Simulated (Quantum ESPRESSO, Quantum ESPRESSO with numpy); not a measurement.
# GaP: band edges against volume, part 3 of 3

How do the gap and the masses of GaP follow its volume? The cell was relaxed beforehand at this level; its volume lies 1.1 % under that of the starting entry.

Quantum ESPRESSO 7.5; DFT PBEsol, scalar-relativistic, plane waves, GBRV ultrasoft pseudopotentials.

So far, gap (eV): step 4 (band edges, V/V0 = 1) 1.45; step 10 (cell volume -4.0 %) 1.37; step 12 (cell volume +4.0 %) 1.50; step 14 (cell volume -6.0 %) 1.33; step 16 (cell volume +6.0 %) 1.36.

### Step 17. Cell, V/V0 = 0.91

The cell differs from the one that the last finished run ended in (a 3.915 → 3.721 Å, b 3.915 → 3.721 Å, c 3.915 → 3.721 Å).

scf.in

```
 &control
    calculation='scf',
    prefix='x',
    outdir='./tmp',
    pseudo_dir='./pseudo',
    tprnfor=.true.,
    tstress=.true.,
 /
 &system
    ibrav=0,
    nat=2,
    ntyp=2,
    ecutwfc=45.0,
    ecutrho=270.0,
    occupations='smearing',
    smearing='gaussian',
    degauss=0.001,
 /
 &electrons
    conv_thr=1.0d-10,
    mixing_beta=0.7,
    electron_maxstep=100,
 /
ATOMIC_SPECIES
 Ga     69.7230  Ga.upf
 P      30.9738  P.upf
CELL_PARAMETERS angstrom
     0.000000000    2.630853962    2.630853962
     2.630853962    0.000000000    2.630853962
     2.630853962    2.630853962    0.000000000
ATOMIC_POSITIONS crystal
 Ga     0.000000000   0.000000000   0.000000000
 P      0.750000000   0.750000000   0.750000000
K_POINTS automatic
 8 8 8 0 0 0
```

Started as:

```sh
$ OMP_NUM_THREADS=1 mpirun -n 3 pw.x -nk 3 -in scf.in > scf.out
```

The log of the run:

```text
[banner, memory and clock lines left out]
Program PWSCF v.7.5

     Message from routine setup:
     using ibrav=0 with symmetry is DISCOURAGED, use correct ibrav instead

     G-vector sticks info

     bravais-lattice index     =            0
     lattice parameter (alat)  =       7.0309  a.u.
     unit-cell volume          =     245.7632 (a.u.)^3
     number of atoms/cell      =            2
     number of atomic types    =            2
[...]
Total force =     0.000000     Total SCF correction =     0.000000

     Computing stress (Cartesian axis) and pressure

          total   stress  (Ry/bohr**3)                   (kbar)     P=      100.27
   0.00068163   0.00000000  -0.00000000          100.27        0.00       -0.00
   0.00000000   0.00068163   0.00000000            0.00      100.27        0.00
  -0.00000000   0.00000000   0.00068163           -0.00        0.00      100.27

     XML data file, charge density, pseudopotentials, collected wavefunctions
[key lines of the parts left out:]
!    total energy              =    -430.52261939 Ry
the Fermi energy is     9.8421 ev
convergence has been achieved in  12 iterations
```

Wall time 10 s (3 MPI ranks of Intel Xeon at 2.80GHz (Skylake/Cascade Lake), shared host); peak memory 0.21 GiB.

The pressure is 10.03 GPa.

The run ends at a pressure of 10.03 GPa.

### Step 18. Band edges, V/V0 = 0.91

bands.in

```
 &control
  verbosity = 'high'
    calculation='bands',
    prefix='x',
    outdir='./tmp',
    pseudo_dir='./pseudo',
 /
 &system
  nbnd = 20
    ibrav=0,
    nat=2,
    ntyp=2,
    ecutwfc=45.0,
    ecutrho=270.0,
    occupations='smearing',
    smearing='gaussian',
    degauss=0.001,
 /
 &electrons
  diago_full_acc = .true.
  diago_thr_init = 1.0d-9
    conv_thr=1.0d-10,
    mixing_beta=0.7,
    electron_maxstep=100,
 /
ATOMIC_SPECIES
 Ga     69.7230  Ga.upf
 P      30.9738  P.upf
CELL_PARAMETERS angstrom
     0.000000000    2.630853962    2.630853962
     2.630853962    0.000000000    2.630853962
     2.630853962    2.630853962    0.000000000
ATOMIC_POSITIONS crystal
 Ga     0.000000000   0.000000000   0.000000000
 P      0.750000000   0.750000000   0.750000000
K_POINTS crystal
 212
   0.000000000  0.439006209  0.439006209 1
   0.000000000  0.455754746  0.455754746 1
   0.016748537  0.439006209  0.455754746 1
   0.016748537  0.455754746  0.439006209 1
   0.011843004  0.450849213  0.462692217 1
  -0.011843004  0.450849213  0.439006209 1
   0.011843004  0.462692217  0.450849213 1
  -0.011843004  0.439006209  0.450849213 1
      [... 204 more points cut here ...]
```

Started as:

```sh
$ OMP_NUM_THREADS=1 mpirun -n 3 pw.x -nk 3 -in bands.in > bands.out
```

The log of the run:

```text
[banner, memory and clock lines left out]
Program PWSCF v.7.5

     Atomic positions and unit cell read from directory:
     ./tmp/x.save/

     Message from routine setup:
     using ibrav=0 with symmetry is DISCOURAGED, use correct ibrav instead

     G-vector sticks info

     bravais-lattice index     =            0
     lattice parameter (alat)  =       7.0309  a.u.
     unit-cell volume          =     245.7632 (a.u.)^3
     number of atoms/cell      =            2
     number of atomic types    =            2
     number of electrons       =        24.00
[...]
20.9804  21.5222  22.8797  22.8797

          k = 0.6208 0.0237 0.0000 (  1262 PWs)   bands (ev):

[...]
20.8468  21.4629  23.1519  23.2009

          k = 0.6208-0.0000 0.0237 (  1262 PWs)   bands (ev):

[...]
20.8468  21.4629  23.1519  23.2009

     [... levels at further points cut ...]
          k = 0.0103-0.0103-0.0103 (  1243 PWs)   bands (ev):

   -84.8995 -84.8995 -84.8995  -5.6022  -5.6017  -5.6017  -5.4628  -5.4628
    -4.2527   9.0862   9.1176   9.1176  11.7660  12.9010  12.9020  12.9020
    18.1915  18.9317  18.9317  21.7068

     XML data file, pseudopotentials, collected wavefunctions
```

Run time: 32 s. Hardware: 3 MPI ranks; peak memory 0.21 GiB.

Principal masses from central differences at 0.008 and 0.03 1/Å; none where several bands meet, where no mass tensor could be fitted or where the gap at the point is too small for a parabola; 0.04 and 0.08 1/Å away from Γ, extrapolated to zero step, since the plane-wave count jumps with k. Band extrema:

```csv
band,point,k1,k2,k3,valleys in the zone,degeneracy,E - E_VBM (eV),direct gap there (eV),m1 (m_e),m2 (m_e),m3 (m_e),DOS mass of one valley (m_e),conductivity mass (m_e),non-parabolicity (1/eV)
conduction,Γ-X 0.88,0,0.439,0.439,6,1,1.254,4.288,0.218,0.218,1.37,0.402,0.303,-
conduction,L,0,0.5,0,4,1,1.901,3.196,0.139,0.139,1.89,0.332,0.201,-
conduction,Γ,0,0,0,1,1,2.622,2.622,0.149,0.149,0.149,0.149,0.149,-
valence,Γ,0,0,0,1,3,0,2.622,-,-,-,-,-,-
```

The gap is 1.254 eV, -193 meV against the first member of the series.

### Step 19. Cell, V/V0 = 0.88

The cell differs from the one that the last finished run ended in (a 3.721 → 3.679 Å, b 3.721 → 3.679 Å, c 3.721 → 3.679 Å).

scf.in: that of step 17 with these lines changed.

```diff
@@ -27,5 +27,5 @@
 CELL_PARAMETERS angstrom
-     0.000000000    2.630853962    2.630853962
-     2.630853962    0.000000000    2.630853962
-     2.630853962    2.630853962    0.000000000
+     0.000000000    2.601619831    2.601619831
+     2.601619831    0.000000000    2.601619831
+     2.601619831    2.601619831    0.000000000
 ATOMIC_POSITIONS crystal
```

Started as:

```sh
$ OMP_NUM_THREADS=1 mpirun -n 3 pw.x -nk 3 -in scf.in > scf.out
```

The log of the run:

```text
[banner, memory and clock lines left out]
Program PWSCF v.7.5

     Message from routine setup:
     using ibrav=0 with symmetry is DISCOURAGED, use correct ibrav instead

     G-vector sticks info

     bravais-lattice index     =            0
     lattice parameter (alat)  =       6.9528  a.u.
     unit-cell volume          =     237.6611 (a.u.)^3
     number of atoms/cell      =            2
     number of atomic types    =            2
[...]
Total force =     0.000000     Total SCF correction =     0.000000

     Computing stress (Cartesian axis) and pressure

          total   stress  (Ry/bohr**3)                   (kbar)     P=      145.99
   0.00099239   0.00000000  -0.00000000          145.99        0.00       -0.00
   0.00000000   0.00099239   0.00000000            0.00      145.99        0.00
   0.00000000   0.00000000   0.00099239            0.00        0.00      145.99

     XML data file, charge density, pseudopotentials, collected wavefunctions
[key lines of the parts left out:]
!    total energy              =    -430.51557945 Ry
the Fermi energy is     9.7302 ev
convergence has been achieved in  14 iterations
```

Wall time 9.7 s (3 MPI ranks); peak memory 0.21 GiB; 28 s of CPU time.

The pressure is 14.60 GPa.

The run ends at a pressure of 14.60 GPa.

### Step 20. Band edges, V/V0 = 0.88

bands.in

```
 &control
  verbosity = 'high'
    calculation='bands',
    prefix='x',
    outdir='./tmp',
    pseudo_dir='./pseudo',
 /
 &system
  nbnd = 20
    ibrav=0,
    nat=2,
    ntyp=2,
    ecutwfc=45.0,
    ecutrho=270.0,
    occupations='smearing',
    smearing='gaussian',
    degauss=0.001,
 /
 &electrons
  diago_full_acc = .true.
  diago_thr_init = 1.0d-9
    conv_thr=1.0d-10,
    mixing_beta=0.7,
    electron_maxstep=100,
 /
ATOMIC_SPECIES
 Ga     69.7230  Ga.upf
 P      30.9738  P.upf
CELL_PARAMETERS angstrom
     0.000000000    2.601619831    2.601619831
     2.601619831    0.000000000    2.601619831
     2.601619831    2.601619831    0.000000000
ATOMIC_POSITIONS crystal
 Ga     0.000000000   0.000000000   0.000000000
 P      0.750000000   0.750000000   0.750000000
K_POINTS crystal
 212
   0.000000000  0.442472735  0.442472735 1
   0.000000000  0.459035162  0.459035162 1
   0.016562426  0.442472735  0.459035162 1
   0.016562426  0.459035162  0.442472735 1
   0.011711404  0.454184139  0.465895543 1
  -0.011711404  0.454184139  0.442472735 1
   0.011711404  0.465895543  0.454184139 1
  -0.011711404  0.442472735  0.454184139 1
      [... 204 more points cut here ...]
```

Started as:

```sh
$ OMP_NUM_THREADS=1 mpirun -n 3 pw.x -nk 3 -in bands.in > bands.out
```

The log of the run:

```text
[banner, memory and clock lines left out]
Program PWSCF v.7.5

     Atomic positions and unit cell read from directory:
     ./tmp/x.save/

     Message from routine setup:
     using ibrav=0 with symmetry is DISCOURAGED, use correct ibrav instead

     G-vector sticks info

     bravais-lattice index     =            0
     lattice parameter (alat)  =       6.9528  a.u.
     unit-cell volume          =     237.6611 (a.u.)^3
     number of atoms/cell      =            2
     number of atomic types    =            2
     number of electrons       =        24.00
[...]
21.8624  22.1042  23.5233  23.5233

          k = 0.6258 0.0234-0.0000 (  1211 PWs)   bands (ev):

[...]
21.7238  22.0602  23.8047  23.8461

          k = 0.6258-0.0000 0.0234 (  1211 PWs)   bands (ev):

[...]
21.7238  22.0602  23.8047  23.8461

     [... levels at further points cut ...]
          k = 0.0101-0.0101-0.0101 (  1243 PWs)   bands (ev):

   -84.4635 -84.4635 -84.4635  -5.1879  -5.1873  -5.1873  -5.0346  -5.0346
    -4.0390   9.5948   9.6249   9.6249  12.5559  13.3838  13.3842  13.3842
    18.8585  19.4760  19.4760  22.3114

     XML data file, pseudopotentials, collected wavefunctions
```

The job ended after 23 s (3 MPI ranks; peak memory 0.21 GiB; 67 s of CPU time).

Principal masses from central differences at 0.008 and 0.03 1/Å; none where several bands meet, where no mass tensor could be fitted or where the gap at the point is too small for a parabola; 0.04 and 0.08 1/Å away from Γ, extrapolated to zero step, since the plane-wave count jumps with k. Band extrema:

```csv
band,point,k1,k2,k3,valleys in the zone,degeneracy,E - E_VBM (eV),direct gap there (eV),m1 (m_e),m2 (m_e),m3 (m_e),DOS mass of one valley (m_e),conductivity mass (m_e),non-parabolicity (1/eV)
conduction,Γ-X 0.88,0,0.4425,0.4425,6,1,1.175,4.35,0.216,0.216,1.51,0.413,0.302,-
conduction,L,0,0.5,0,4,1,2.002,3.354,0.141,0.141,1.93,0.338,0.205,-
conduction,Γ,0,0,0,1,1,2.906,2.906,0.162,0.162,0.162,0.162,0.162,-
valence,Γ,0,0,0,1,3,0,2.906,-,-,-,-,-,-
```

The gap is 1.175 eV, -272 meV against the first member of the series.

### Step 21. The series

This step: DFT PBEsol, scalar-relativistic, plane waves, GBRV ultrasoft pseudopotentials (Quantum ESPRESSO with numpy post-processing).

Volume imposed; symmetry fixes shape and sites; hole masses are thermal values and scatter by a few per cent. Series, by row:

```csv
V/V0,strain of the first free axis,strain of the second free axis,pressure (GPa),volume (Å³/atom),gap (eV),VBM,CBM,electron conductivity mass (m_e),hole conductivity mass (m_e)
0.88,-,-,14.6,17.61,1.175,Γ,Γ-X 0.88,0.302,0.387
0.91,-,-,10.03,18.21,1.254,Γ,Γ-X 0.88,0.303,0.4
0.94,-,-,6.12,18.81,1.325,Γ,Γ-X 0.87,0.304,0.414
0.96,-,-,3.84,19.21,1.369,Γ,Γ-X 0.87,0.304,0.422
0.98,-,-,1.79,19.61,1.409,Γ,Γ-X 0.86,0.305,0.432
1,-,-,-0.02,20.01,1.447,Γ,Γ-X 0.86,0.305,0.442
1.02,-,-,-1.66,20.41,1.482,Γ,Γ-X 0.86,0.307,0.449
1.04,-,-,-3.11,20.81,1.499,Γ,L,0.188,0.457
1.06,-,-,-4.44,21.21,1.363,Γ,Γ,0.088,0.464
```

### Step 22. Summary of results

```yaml
v_v0_0p88: gap 1.175 eV, electron conductivity mass 0.302 mₑ, pressure 14.6 GPa
v_v0_0p91: gap 1.254 eV, electron conductivity mass 0.303 mₑ, pressure 10.0 GPa
v_v0_0p94: gap 1.325 eV, electron conductivity mass 0.304 mₑ, pressure 6.1 GPa
v_v0_0p96: gap 1.369 eV, electron conductivity mass 0.304 mₑ, pressure 3.8 GPa
v_v0_0p98: gap 1.409 eV, electron conductivity mass 0.305 mₑ, pressure 1.8 GPa
v_v0_1: gap 1.447 eV, electron conductivity mass 0.305 mₑ, pressure 0.0 GPa
v_v0_1p02: gap 1.482 eV, electron conductivity mass 0.307 mₑ, pressure -1.7 GPa
v_v0_1p04: gap 1.499 eV, electron conductivity mass 0.188 mₑ, pressure -3.1 GPa
v_v0_1p06: gap 1.363 eV, electron conductivity mass 0.088 mₑ, pressure -4.4 GPa
```

What this shows: A parabola through the 5 volumes nearest rest with the conduction minimum at Γ–X gives dE_g/dlnV = 1.81 eV at V/V0 = 1, and the pressures give a bulk modulus of 86 GPa there, so the gap moves by -21 meV/GPa. The structure type is kept, and no dislocations or phase changes relieve the strain. Masses in the series are curvatures where the edge is a single band and thermal averages where it is degenerate or crowded, so they are not all alike in kind. Semilocal functionals usually give gaps that are too small, and light masses that are too light along with them. Spin–orbit coupling is left out, which can shift and split bands of the heavier elements.

[Launcher and loader lines and one remark on files are left out of these logs.]

[Logs are printed without paths, hosts, clocks, repeated set-up lines and the standing remarks that a program may print on its own settings, such as how far it seeks lower states.]

[Hosts, paths, dates, database ids (printed as entryN), source tags and the programs' standing remarks are cut or masked in the printed files.]
